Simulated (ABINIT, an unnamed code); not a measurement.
# A GW chain in ABINIT: NaMgF3 (Pm-3m), part 2 of 3

Wanted: ground state, empty states, screening and self-energy for NaMgF3 (Pm-3m).

ABINIT 10.8.3.22 (patched build); LDA and many-body steps on it, plane waves. Known limits of the many-body steps: not at the basis limit; coarse k mesh.

So far. Step 2 (Ground state): The gap is indirect, with the least direct gap 0.46 eV higher.

## (3) Bands along the symmetry lines

Level of this step: DFT, LDA, plane waves, norm-conserving pseudopotentials (ABINIT).

Levels along a band path, at the cheap level, show where the edges lie and whether the meshes to come will hold them.

File run.abi:

```
acell 3*1.0 Angstrom
rprim 
  3.950839000000 0.000000000000 0.000000000000
  0.000000000000 3.950839000000 0.000000000000
  0.000000000000 0.000000000000 3.950839000000
ntypat 3
znucl 11 12 9
natom 5
typat 1 2 3 3 3
xred 
  0.000000000000 0.000000000000 0.000000000000
  0.500000000000 0.500000000000 0.500000000000
  0.500000000000 0.500000000000 0.000000000000
  0.500000000000 0.000000000000 0.500000000000
  0.000000000000 0.500000000000 0.500000000000
pp_dirpath "pseudos"
pseudos "Na.upf, Mg.upf, F.upf"
ecut 38
iscf -2
irdden 1
kptopt 0
nkpt 50
kpt 
  0.00000000 0.00000000 0.00000000
  0.00000000 0.06250000 0.00000000
  0.00000000 0.12500000 0.00000000
  0.00000000 0.18750000 0.00000000
  0.00000000 0.25000000 0.00000000
  0.00000000 0.31250000 0.00000000
  0.00000000 0.37500000 0.00000000
  0.00000000 0.43750000 0.00000000
  0.00000000 0.50000000 0.00000000
  0.06250000 0.50000000 0.00000000
  0.12500000 0.50000000 0.00000000
  0.18750000 0.50000000 0.00000000
  0.25000000 0.50000000 0.00000000
  0.31250000 0.50000000 0.00000000
  0.37500000 0.50000000 0.00000000
  0.43750000 0.50000000 0.00000000
  0.50000000 0.50000000 0.00000000
  0.43750000 0.43750000 0.00000000
  0.37500000 0.37500000 0.00000000
  0.31250000 0.31250000 0.00000000
  0.25000000 0.25000000 0.00000000
  0.18750000 0.18750000 0.00000000
  0.12500000 0.12500000 0.00000000
  0.06250000 0.06250000 0.00000000
  0.00000000 0.00000000 0.00000000
  0.06250000 0.06250000 0.06250000
  0.12500000 0.12500000 0.12500000
  0.18750000 0.18750000 0.18750000
  0.25000000 0.25000000 0.25000000
  0.31250000 0.31250000 0.31250000
  0.37500000 0.37500000 0.37500000
  0.43750000 0.43750000 0.43750000
  0.50000000 0.50000000 0.50000000
  0.43750000 0.50000000 0.43750000
  0.37500000 0.50000000 0.37500000
  0.31250000 0.50000000 0.31250000
  0.25000000 0.50000000 0.25000000
  0.18750000 0.50000000 0.18750000
  0.12500000 0.50000000 0.12500000
  0.06250000 0.50000000 0.06250000
  0.00000000 0.50000000 0.00000000
  0.50000000 0.50000000 0.50000000
  0.50000000 0.50000000 0.43750000
  0.50000000 0.50000000 0.37500000
  0.50000000 0.50000000 0.31250000
  0.50000000 0.50000000 0.25000000
  0.50000000 0.50000000 0.18750000
  0.50000000 0.50000000 0.12500000
  0.50000000 0.50000000 0.06250000
  0.50000000 0.50000000 0.00000000
istwfk *1
nband 27
nbdbuf 2
tolwfr 1e-08
nstep 40
prtwf 0
prtvol 0
indata_prefix "in"
outdata_prefix "out"
tmpdata_prefix "tmp"
```

The run is started by

```console
$ abinit run.abi > log
```

Numbers of over 12 decimals in the logs are rounded to 6 here.

The program printed:

```text
.Version 10.8.3.22 of ABINIT. v10.8.2 released Aug 2026.

 Symmetries : space group Pm -3 m (#221); Bravais cP (primitive cubic)
[... echo of the input left out ...]
== DATASET  1 ==================================================================
-   mpi_nproc: 1, omp_nthreads: -1 (-1 if OMP is not activated)

--- !DatasetInfo
iteration_state: {dtset: 1, }
dimensions: {natom: 5, nkpt: 50, mband: 27, nsppol: 1, nspinor: 1, nspden: 1, mpw: 4700, }
cutoff_energies: {ecut:  38.0, pawecutdg:  -1.0, }
electrons: {nelect:   4.00000000E+01, charge:   0.00000000E+00, occopt:   1.00000000E+00, tsmear:   1.00000000E-02, }

 Real(R)+Recip(G) space primitive vectors, cartesian coordinates (Bohr,Bohr^-1):
 R(1)=  7.4660037  0.0000000  0.0000000  G(1)=  0.1339405  0.0000000  0.0000000
 R(2)=  0.0000000  7.4660037  0.0000000  G(2)=  0.0000000  0.1339405  0.0000000
 R(3)=  0.0000000  0.0000000  7.4660037  G(3)=  0.0000000  0.0000000  0.1339405
 Unit cell volume ucvol=  4.1616409E+02 bohr^3
 Angles (23,13,12)=  9.00000000E+01  9.00000000E+01  9.00000000E+01 degrees

 getcut: wavevector=  0.0000  0.0000  0.0000  ngfft=  45  45  45
         ecut(hartree)=     38.000   => boxcut(ratio)=   2.12377

--- Pseudopotential description ------------------------------------------------
- Na Generated using ONCVPSP code by D. R. Hamann
- 11.00000   9.00000  180309                  znucl, zion, pspdat
12 -1012 1 -1 1968                            pspcod,pspxc,lmax,lloc,mmax
     nproj     2     2     0
  pspatm : epsatm=    9.37365322
         --- l  ekb(1:nproj) -->
             0    2.664741   -0.674314
             1   -6.796556   -2.419774
 pspatm: atomic psp has been read  and splines computed

- Mg Generated using ONCVPSP code by D. R. Hamann
- 12.00000  10.00000  180309                  znucl, zion, pspdat
12 -1012 1 -1 1510                            pspcod,pspxc,lmax,lloc,mmax
     nproj     2     2     0
  pspatm : epsatm=    9.23542517
         --- l  ekb(1:nproj) -->
             0    2.239033   -0.828749
[...]
pspatm: atomic psp has been read  and splines computed

- F Generated using ONCVPSP code by D. R. Hamann
-  9.00000   7.00000  201202                  znucl, zion, pspdat
12 -1012 2 -1 824                             pspcod,pspxc,lmax,lloc,mmax
     nproj     2     2     1
  pspatm : epsatm=    4.94580260
         --- l  ekb(1:nproj) -->
[...]
2   -2.364936
 pspatm: atomic psp has been read  and splines computed

--------------------------------------------------------------------------------

================================================================================
 prteigrs : about to open file out_EIG
 Non-SCF case, kpt    1 (  0.00000  0.00000  0.00000), residuals and eigenvalues=
  2.12E-09  1.38E-09  1.26E-09  3.59E-09  9.26E-09  1.32E-09  1.42E-09  3.08E-09
[...]
Non-SCF case, kpt   49 (  0.50000  0.50000  0.06250), residuals and eigenvalues=
[...]
Non-SCF case, kpt   50 (  0.50000  0.50000  0.00000), residuals and eigenvalues=
[...]
-1.2914E-01 -1.1309E-01 -8.5988E-02 -8.5988E-02 -8.4793E-02 -7.8915E-02
 -7.8915E-02 -4.1540E-02  3.3204E-01  3.5422E-01  3.5422E-01  4.2377E-01
[...]
--- !ResultsGS
iteration_state: {dtset: 1, }
comment   : Summary of ground state results
lattice_vectors:
- [  7.4660037,   0.0000000,   0.0000000, ]
- [  0.0000000,   7.4660037,   0.0000000, ]
- [  0.0000000,   0.0000000,   7.4660037, ]
lattice_lengths: [   7.46600,    7.46600,    7.46600, ]
lattice_angles: [ 90.000,  90.000,  90.000, ] # degrees, (23, 13, 12)
lattice_volume:   4.1616409E+02
convergence: {deltae:  0.000E+00, res2:  0.000E+00, residm:  9.989E-09, diffor:  0.000E+00, }
etotal    :  -1.78958197E+02
entropy   :   0.00000000E+00
fermie    :  -4.11580900E-02
cartesian_stress_tensor: null
pressure_GPa: null
xred      :
- [  0.0000E+00,   0.0000E+00,   0.0000E+00, Na]
- [  5.0000E-01,   5.0000E-01,   5.0000E-01, Mg]
- [  5.0000E-01,   5.0000E-01,   0.0000E+00,  F]
- [  5.0000E-01,   0.0000E+00,   5.0000E-01,  F]
- [  0.0000E+00,   5.0000E-01,   5.0000E-01,  F]
cartesian_forces: null
force_length_stats: {min: null, max: null, mean: null, }

 Integrated electronic density in atomic spheres:
 ------------------------------------------------
 Atom  Sphere_radius  Integrated_density
[...]
================================================================================

 ----iterations are completed or convergence reached----

 Mean square residual over all n,k,spin=   45.241E-10; max=  99.890E-10
 reduced coordinates (array xred) for    5 atoms
[...]
cartesian coordinates (angstrom) at end:
    1      0.000000     0.000000     0.000000
    2      1.975420     1.975420     1.975420
    3      1.975420     1.975420     0.000000
    4      1.975420     0.000000     1.975420
    5      0.000000     1.975420     1.975420
 length scales=  1.889726125908  1.889726125908  1.889726125908 bohr
              =  1.000000000000  1.000000000000  1.000000000000 angstroms
 prteigrs : about to open file out_EIG
 Eigenvalues (hartree) for nkpt=  50  k points:
 kpt#   1, nband= 27, wtk=  1.00000, kpt=  0.0000  0.0000  0.0000 (reduced coord)
[...]
kpt#   2, nband= 27, wtk=  1.00000, kpt=  0.0000  0.0625  0.0000 (reduced coord)
[...]
kpt#   3, nband= 27, wtk=  1.00000, kpt=  0.0000  0.1250  0.0000 (reduced coord)
[...]
kpt#  49, nband= 27, wtk=  1.00000, kpt=  0.5000  0.5000  0.0625 (reduced coord)
[...]
0.49851    0.56157    0.56347
 kpt#  50, nband= 27, wtk=  1.00000, kpt=  0.5000  0.5000  0.0000 (reduced coord)
[...]
-0.75009   -0.74603   -0.74603   -0.15959   -0.12914   -0.11309   -0.08599   -0.08599
  -0.08479   -0.07892   -0.07892   -0.04154    0.33204    0.35422    0.35422    0.42377
   0.50477    0.56701    0.57895

== END DATASET(S) ==============================================================
================================================================================

 -outvars: echo values of variables after computation  --------
            nband          27
             nkpt          50
          spgroup         221
 [... the other variables as echoed above ...]

 Calculation completed.
```

Numbers from this step:

```yaml
gap: 5.650 eV
k_of_the_valence_top: 0.5, 0.5, 0.5
k_of_the_conduction_bottom: 0, 0, 0
least_direct_gap: 6.107 eV
```

The gap is 5.650 eV, as in the run before at this level.

Electronic bands along the path, in eV, zero at the top of the highest filled band:

| point | band 17 | band 18 | band 19 | band 20 | band 21 | band 22 | band 23 | band 24 |
| --- | --- | --- | --- | --- | --- | --- | --- | --- |
| Γ | -0.64 | -0.46 | -0.46 | -0.46 | 5.65 | 12.90 | 13.17 | 13.17 |
| halfway | -0.80 | -0.75 | -0.51 | -0.51 | 6.63 | 11.27 | 13.62 | 13.84 |
| X | -1.04 | -0.85 | -0.53 | -0.53 | 8.59 | 8.99 | 14.46 | 14.46 |
| halfway | -1.03 | -0.76 | -0.74 | -0.29 | 9.07 | 9.68 | 12.48 | 13.91 |
| M | -1.19 | -1.03 | -1.03 | -0.01 | 10.16 | 10.76 | 10.76 | 12.65 |
| halfway | -0.84 | -0.72 | -0.68 | -0.37 | 7.43 | 11.64 | 11.90 | 14.15 |
| Γ | -0.64 | -0.46 | -0.46 | -0.46 | 5.65 | 12.90 | 13.17 | 13.17 |
| halfway | -1.36 | -0.38 | -0.38 | -0.33 | 8.08 | 12.07 | 12.18 | 12.18 |
| R | -1.18 | 0.00 | 0.00 | 0.00 | 9.97 | 12.49 | 12.49 | 12.49 |
| halfway | -1.21 | -0.42 | -0.37 | -0.22 | 9.43 | 10.24 | 12.42 | 13.07 |
| X | -1.04 | -0.85 | -0.53 | -0.53 | 8.59 | 8.99 | 14.46 | 14.46 |
| jump to R | -1.18 | 0.00 | 0.00 | 0.00 | 9.97 | 12.49 | 12.49 | 12.49 |
| halfway | -1.18 | -0.32 | -0.32 | -0.01 | 10.08 | 11.26 | 11.26 | 12.59 |
| M | -1.19 | -1.03 | -1.03 | -0.01 | 10.16 | 10.76 | 10.76 | 12.65 |

## (4) Empty states on the mesh, 2×2×2 mesh, 132 bands

The sums over transitions need many empty states on a uniform mesh; this step solves for them.

File run.abi:

```
acell 3*1.0 Angstrom
rprim 
  3.950839000000 0.000000000000 0.000000000000
  0.000000000000 3.950839000000 0.000000000000
  0.000000000000 0.000000000000 3.950839000000
ntypat 3
znucl 11 12 9
natom 5
typat 1 2 3 3 3
xred 
  0.000000000000 0.000000000000 0.000000000000
  0.500000000000 0.500000000000 0.500000000000
  0.500000000000 0.500000000000 0.000000000000
  0.500000000000 0.000000000000 0.500000000000
  0.000000000000 0.500000000000 0.500000000000
pp_dirpath "pseudos"
pseudos "Na.upf, Mg.upf, F.upf"
ecut 38
ngkpt 2 2 2
nshiftk 1
shiftk 0 0 0
kptopt 1
chksymbreak 0
iscf -2
irdden 1
istwfk *1
nband 132
nbdbuf 12
tolwfr 1e-09
nstep 60
prtvol 0
indata_prefix "in"
outdata_prefix "out"
tmpdata_prefix "tmp"
```

The run is started by

```console
$ abinit run.abi > log
```

The program printed:

```text
.Version 10.8.3.22 of ABINIT. v10.8.2 released Aug 2026.

 Symmetries : space group Pm -3 m (#221); Bravais cP (primitive cubic)
[... echo of the input left out ...]
== DATASET  1 ==================================================================
-   mpi_nproc: 1, omp_nthreads: -1 (-1 if OMP is not activated)

--- !DatasetInfo
iteration_state: {dtset: 1, }
dimensions: {natom: 5, nkpt: 4, mband: 132, nsppol: 1, nspinor: 1, nspden: 1, mpw: 4700, }
cutoff_energies: {ecut:  38.0, pawecutdg:  -1.0, }
electrons: {nelect:   4.00000000E+01, charge:   0.00000000E+00, occopt:   1.00000000E+00, tsmear:   1.00000000E-02, }

 Real(R)+Recip(G) space primitive vectors, cartesian coordinates (Bohr,Bohr^-1):
 R(1)=  7.4660037  0.0000000  0.0000000  G(1)=  0.1339405  0.0000000  0.0000000
 R(2)=  0.0000000  7.4660037  0.0000000  G(2)=  0.0000000  0.1339405  0.0000000
 R(3)=  0.0000000  0.0000000  7.4660037  G(3)=  0.0000000  0.0000000  0.1339405
 Unit cell volume ucvol=  4.1616409E+02 bohr^3
 Angles (23,13,12)=  9.00000000E+01  9.00000000E+01  9.00000000E+01 degrees

 getcut: wavevector=  0.0000  0.0000  0.0000  ngfft=  45  45  45
         ecut(hartree)=     38.000   => boxcut(ratio)=   2.12377

--- Pseudopotential description ------------------------------------------------
- Na Generated using ONCVPSP code by D. R. Hamann
- 11.00000   9.00000  180309                  znucl, zion, pspdat
12 -1012 1 -1 1968                            pspcod,pspxc,lmax,lloc,mmax
     nproj     2     2     0
  pspatm : epsatm=    9.37365322
         --- l  ekb(1:nproj) -->
             0    2.664741   -0.674314
             1   -6.796556   -2.419774
 pspatm: atomic psp has been read  and splines computed

- Mg Generated using ONCVPSP code by D. R. Hamann
- 12.00000  10.00000  180309                  znucl, zion, pspdat
12 -1012 1 -1 1510                            pspcod,pspxc,lmax,lloc,mmax
     nproj     2     2     0
  pspatm : epsatm=    9.23542517
         --- l  ekb(1:nproj) -->
             0    2.239033   -0.828749
[...]
pspatm: atomic psp has been read  and splines computed

- F Generated using ONCVPSP code by D. R. Hamann
-  9.00000   7.00000  201202                  znucl, zion, pspdat
12 -1012 2 -1 824                             pspcod,pspxc,lmax,lloc,mmax
     nproj     2     2     1
  pspatm : epsatm=    4.94580260
         --- l  ekb(1:nproj) -->
[...]
2   -2.364936
 pspatm: atomic psp has been read  and splines computed

--------------------------------------------------------------------------------

================================================================================
 prteigrs : about to open file out_EIG
 Non-SCF case, kpt    1 (  0.00000  0.00000  0.00000), residuals and eigenvalues=
  6.48E-10  3.06E-10  1.87E-10  3.07E-10  4.28E-10  2.11E-10  2.54E-10  2.18E-10
  4.14E-11  4.52E-11  1.78E-10  2.05E-10  2.97E-10  3.45E-10  1.30E-10  1.32E-10
  3.41E-10  8.97E-11  1.78E-10  4.03E-10  3.91E-10  7.09E-11  3.04E-10  8.16E-10
[...]
2.35E-08  3.43E-07  7.78E-08  2.71E-07
 -2.6064E+00 -1.7893E+00 -1.4101E+00 -1.4101E+00 -1.4101E+00 -7.7811E-01
 -7.7811E-01 -7.7811E-01 -7.6984E-01 -7.4049E-01 -7.4049E-01 -1.3970E-01
 -1.3970E-01 -1.3970E-01 -6.4842E-02 -6.4842E-02 -6.4842E-02 -5.7933E-02
[...]
2.9583E+00  2.9976E+00  3.0079E+00  3.0079E+00  3.0079E+00  3.0123E+00
  3.0123E+00  3.0123E+00  3.0222E+00  3.0222E+00  3.0376E+00  3.0376E+00
 prteigrs : prtvol=0 or 1, do not print more k-points.

--- !ResultsGS
iteration_state: {dtset: 1, }
comment   : Summary of ground state results
lattice_vectors:
- [  7.4660037,   0.0000000,   0.0000000, ]
- [  0.0000000,   7.4660037,   0.0000000, ]
- [  0.0000000,   0.0000000,   7.4660037, ]
lattice_lengths: [   7.46600,    7.46600,    7.46600, ]
lattice_angles: [ 90.000,  90.000,  90.000, ] # degrees, (23, 13, 12)
lattice_volume:   4.1616409E+02
convergence: {deltae:  0.000E+00, res2:  0.000E+00, residm:  9.975E-10, diffor:  0.000E+00, }
etotal    :  -1.78958197E+02
entropy   :   0.00000000E+00
fermie    :  -4.11580900E-02
cartesian_stress_tensor: null
pressure_GPa: null
xred      :
- [  0.0000E+00,   0.0000E+00,   0.0000E+00, Na]
- [  5.0000E-01,   5.0000E-01,   5.0000E-01, Mg]
- [  5.0000E-01,   5.0000E-01,   0.0000E+00,  F]
- [  5.0000E-01,   0.0000E+00,   5.0000E-01,  F]
- [  0.0000E+00,   5.0000E-01,   5.0000E-01,  F]
cartesian_forces: null
force_length_stats: {min: null, max: null, mean: null, }

 Integrated electronic density in atomic spheres:
 ------------------------------------------------
 Atom  Sphere_radius  Integrated_density
[...]
================================================================================

 ----iterations are completed or convergence reached----

 Mean square residual over all n,k,spin=   31.436E-11; max=  99.750E-11
 reduced coordinates (array xred) for    5 atoms
[...]
0.500000000000      0.000000000000      0.500000000000
       0.000000000000      0.500000000000      0.500000000000

 cartesian coordinates (angstrom) at end:
    1      0.000000     0.000000     0.000000
    2      1.975420     1.975420     1.975420
    3      1.975420     1.975420     0.000000
    4      1.975420     0.000000     1.975420
    5      0.000000     1.975420     1.975420
 length scales=  1.889726125908  1.889726125908  1.889726125908 bohr
              =  1.000000000000  1.000000000000  1.000000000000 angstroms
 prteigrs : about to open file out_EIG
 Eigenvalues (hartree) for nkpt=   4  k points:
 kpt#   1, nband=132, wtk=  0.12500, kpt=  0.0000  0.0000  0.0000 (reduced coord)
[...]
2.71947    2.71947    2.86449    2.90233    2.90233    2.90233    2.95833    2.95833
   2.95833    2.99764    3.00789    3.00789    3.00789    3.01231    3.01231    3.01231
   3.02216    3.02216    3.03758    3.03758
 prteigrs : prtvol=0 or 1, do not print more k-points.

== END DATASET(S) ==============================================================
================================================================================

 -outvars: echo values of variables after computation  --------
            nband         132
             nkpt           4
          spgroup         221
 [... the other variables as echoed above ...]

 Calculation completed.
```

This step gave:

| Item | Value |
| --- | --- |
| gap | 5.650 eV |
| k of the valence top | 0.5, 0.5, 0.5 |
| k of the conduction bottom | 0, 0, 0 |
| least direct gap | 6.107 eV |
| k points computed | 4 |
| lowest point of the top converged band, above the valence top | 76.8599 eV |

On this mesh the gap is 5.650 eV.

## (5) Screening, 2×2×2 mesh, 120 bands, screening to 176.9 eV

The RPA dielectric matrix is built and inverted for each q.

This step: RPA screening on LDA, plane waves, norm-conserving pseudopotentials.

run.abi: that of step 4 with these lines changed.

```diff
@@ -23,10 +23,11 @@
 chksymbreak 0
-iscf -2
-irdden 1
 istwfk *1
-nband 132
-nbdbuf 12
-tolwfr 1e-09
-nstep 60
-prtvol 0
+occopt 1
+irdwfk 1
+optdriver 3
+nband 120
+ecuteps 6.5
+inclvkb 2
+awtr 1
+symchi 1
 indata_prefix "in"
```

The run is started by

```console
$ abinit run.abi > log
```

The program printed:

```text
.Version 10.8.3.22 of ABINIT. v10.8.2 released Aug 2026.

 Symmetries : space group Pm -3 m (#221); Bravais cP (primitive cubic)
[... echo of the input left out ...]
== DATASET  1 ==================================================================
-   mpi_nproc: 1, omp_nthreads: -1 (-1 if OMP is not activated)

--- !DatasetInfo
iteration_state: {dtset: 1, }
dimensions: {natom: 5, nkpt: 4, mband: 120, nsppol: 1, nspinor: 1, nspden: 1, mpw: 4700, }
cutoff_energies: {ecut:  38.0, pawecutdg:  -1.0, }
electrons: {nelect:   4.00000000E+01, charge:   0.00000000E+00, occopt:   1.00000000E+00, tsmear:   1.00000000E-02, }

 SCREENING: Calculation of the susceptibility and dielectric matrices

 Based on a program developped by R.W. Godby, V. Olevano, G. Onida, and L. Reining.
 Incorporated in ABINIT by V. Olevano, G.-M. Rignanese, and M. Torrent.
.Using double precision arithmetic ; gwpc =  8

[... cell and pseudopotentials left out ...]
--------------------------------------------------------------------------------

 ==== K-mesh for the wavefunctions ====
 Number of points in the irreducible wedge :     4
[... list of points left out ...]
 Together with 48 symmetry operations and time-reversal symmetry
 yields     8 points in the full Brillouin Zone.

 ==== Q-mesh for the screening function ====
 Number of points in the irreducible wedge :     4
[... list of points left out ...]
 Together with 48 symmetry operations and time-reversal symmetry
 yields     8 points in the full Brillouin Zone.

 setmesh: FFT mesh size selected  =    30x   30x   30
          total number of points  =        27000

 vcoul_init : cutoff-mode = AUXILIARY_FUNCTION
 q-points for optical limit:   1
     1)      0.000010    0.000020    0.000030

- screening: taking advantage of time-reversal symmetry
- Maximum band index for partially occupied states nbvw = 20
- Remaining bands to be divided among processors   nbcw = 100
- Number of bands treated by each node ~100

 Number of electrons calculated from density =   40.0000; Expected =   40.0000
 average of density, n =  0.096116
 r_s =    1.3543
 omega_plasma =   29.9057 [eV]

 calculating chi0 at frequencies [eV] :
  1    0.000000E+00    0.000000E+00
  2    0.000000E+00    2.990565E+01

--------------------------------------------------------------------------------
  q-point number  1        q = ( 0.000000, 0.000000, 0.000000) [r.l.u.]
--------------------------------------------------------------------------------
[... chi0 elements left out ...]
 For q-point:  0.000010 0.000020 0.000030
  dielectric constant =   1.9655
  dielectric constant without local fields =   2.0699

  Average fulfillment of the sum rule on Im[epsilon] for q-point    1 :     49.19  [%]
[... wings left out ...]
  q-point number  2        q = ( 0.500000, 0.000000, 0.000000) [r.l.u.]
--------------------------------------------------------------------------------
[... chi0 elements left out ...]
  Average fulfillment of the sum rule on Im[epsilon] for q-point    2 :     55.61  [%]

 [... 2 further q-points ...]
```

This step gave:

* ε∞ with local fields, on this mesh, along the program's q direction: 1.966
* the same without local fields: 2.070
* plasma frequency: 29.91 eV
* plane waves in the screening matrix: 341

Local fields lower ε∞ by 5 %. On a Γ-centred mesh this coarse the value itself is usually too large, while a short band sum pulls it down.

(Part 2 of 3 ends here.)

[Paths, hosts, dates, memory and timing lines, banners, echoed tables and standing remarks are left out of the program output.]

[Logs are printed without paths, hosts, clocks, repeated set-up lines and the standing remarks that a program may print on its own settings, such as how far it seeks lower states.]

[Runs of the session that timed out or met a known fault of the program may be left out.]

[Hosts, paths, dates, database ids (printed as entryN), source tags and the programs' standing remarks are cut or masked in the printed files.]

[G0W0 gaps are taken among the corrected bands and points alone; a level outside them can change the order at an edge.]

[Where the unnamed code stands beside ABINIT at settings called matched, ABINIT's density can come from a denser mesh and the files from another edition; pairs whose starting gaps differed by over 0.03 eV were left out, so agreement reads better than it is.]
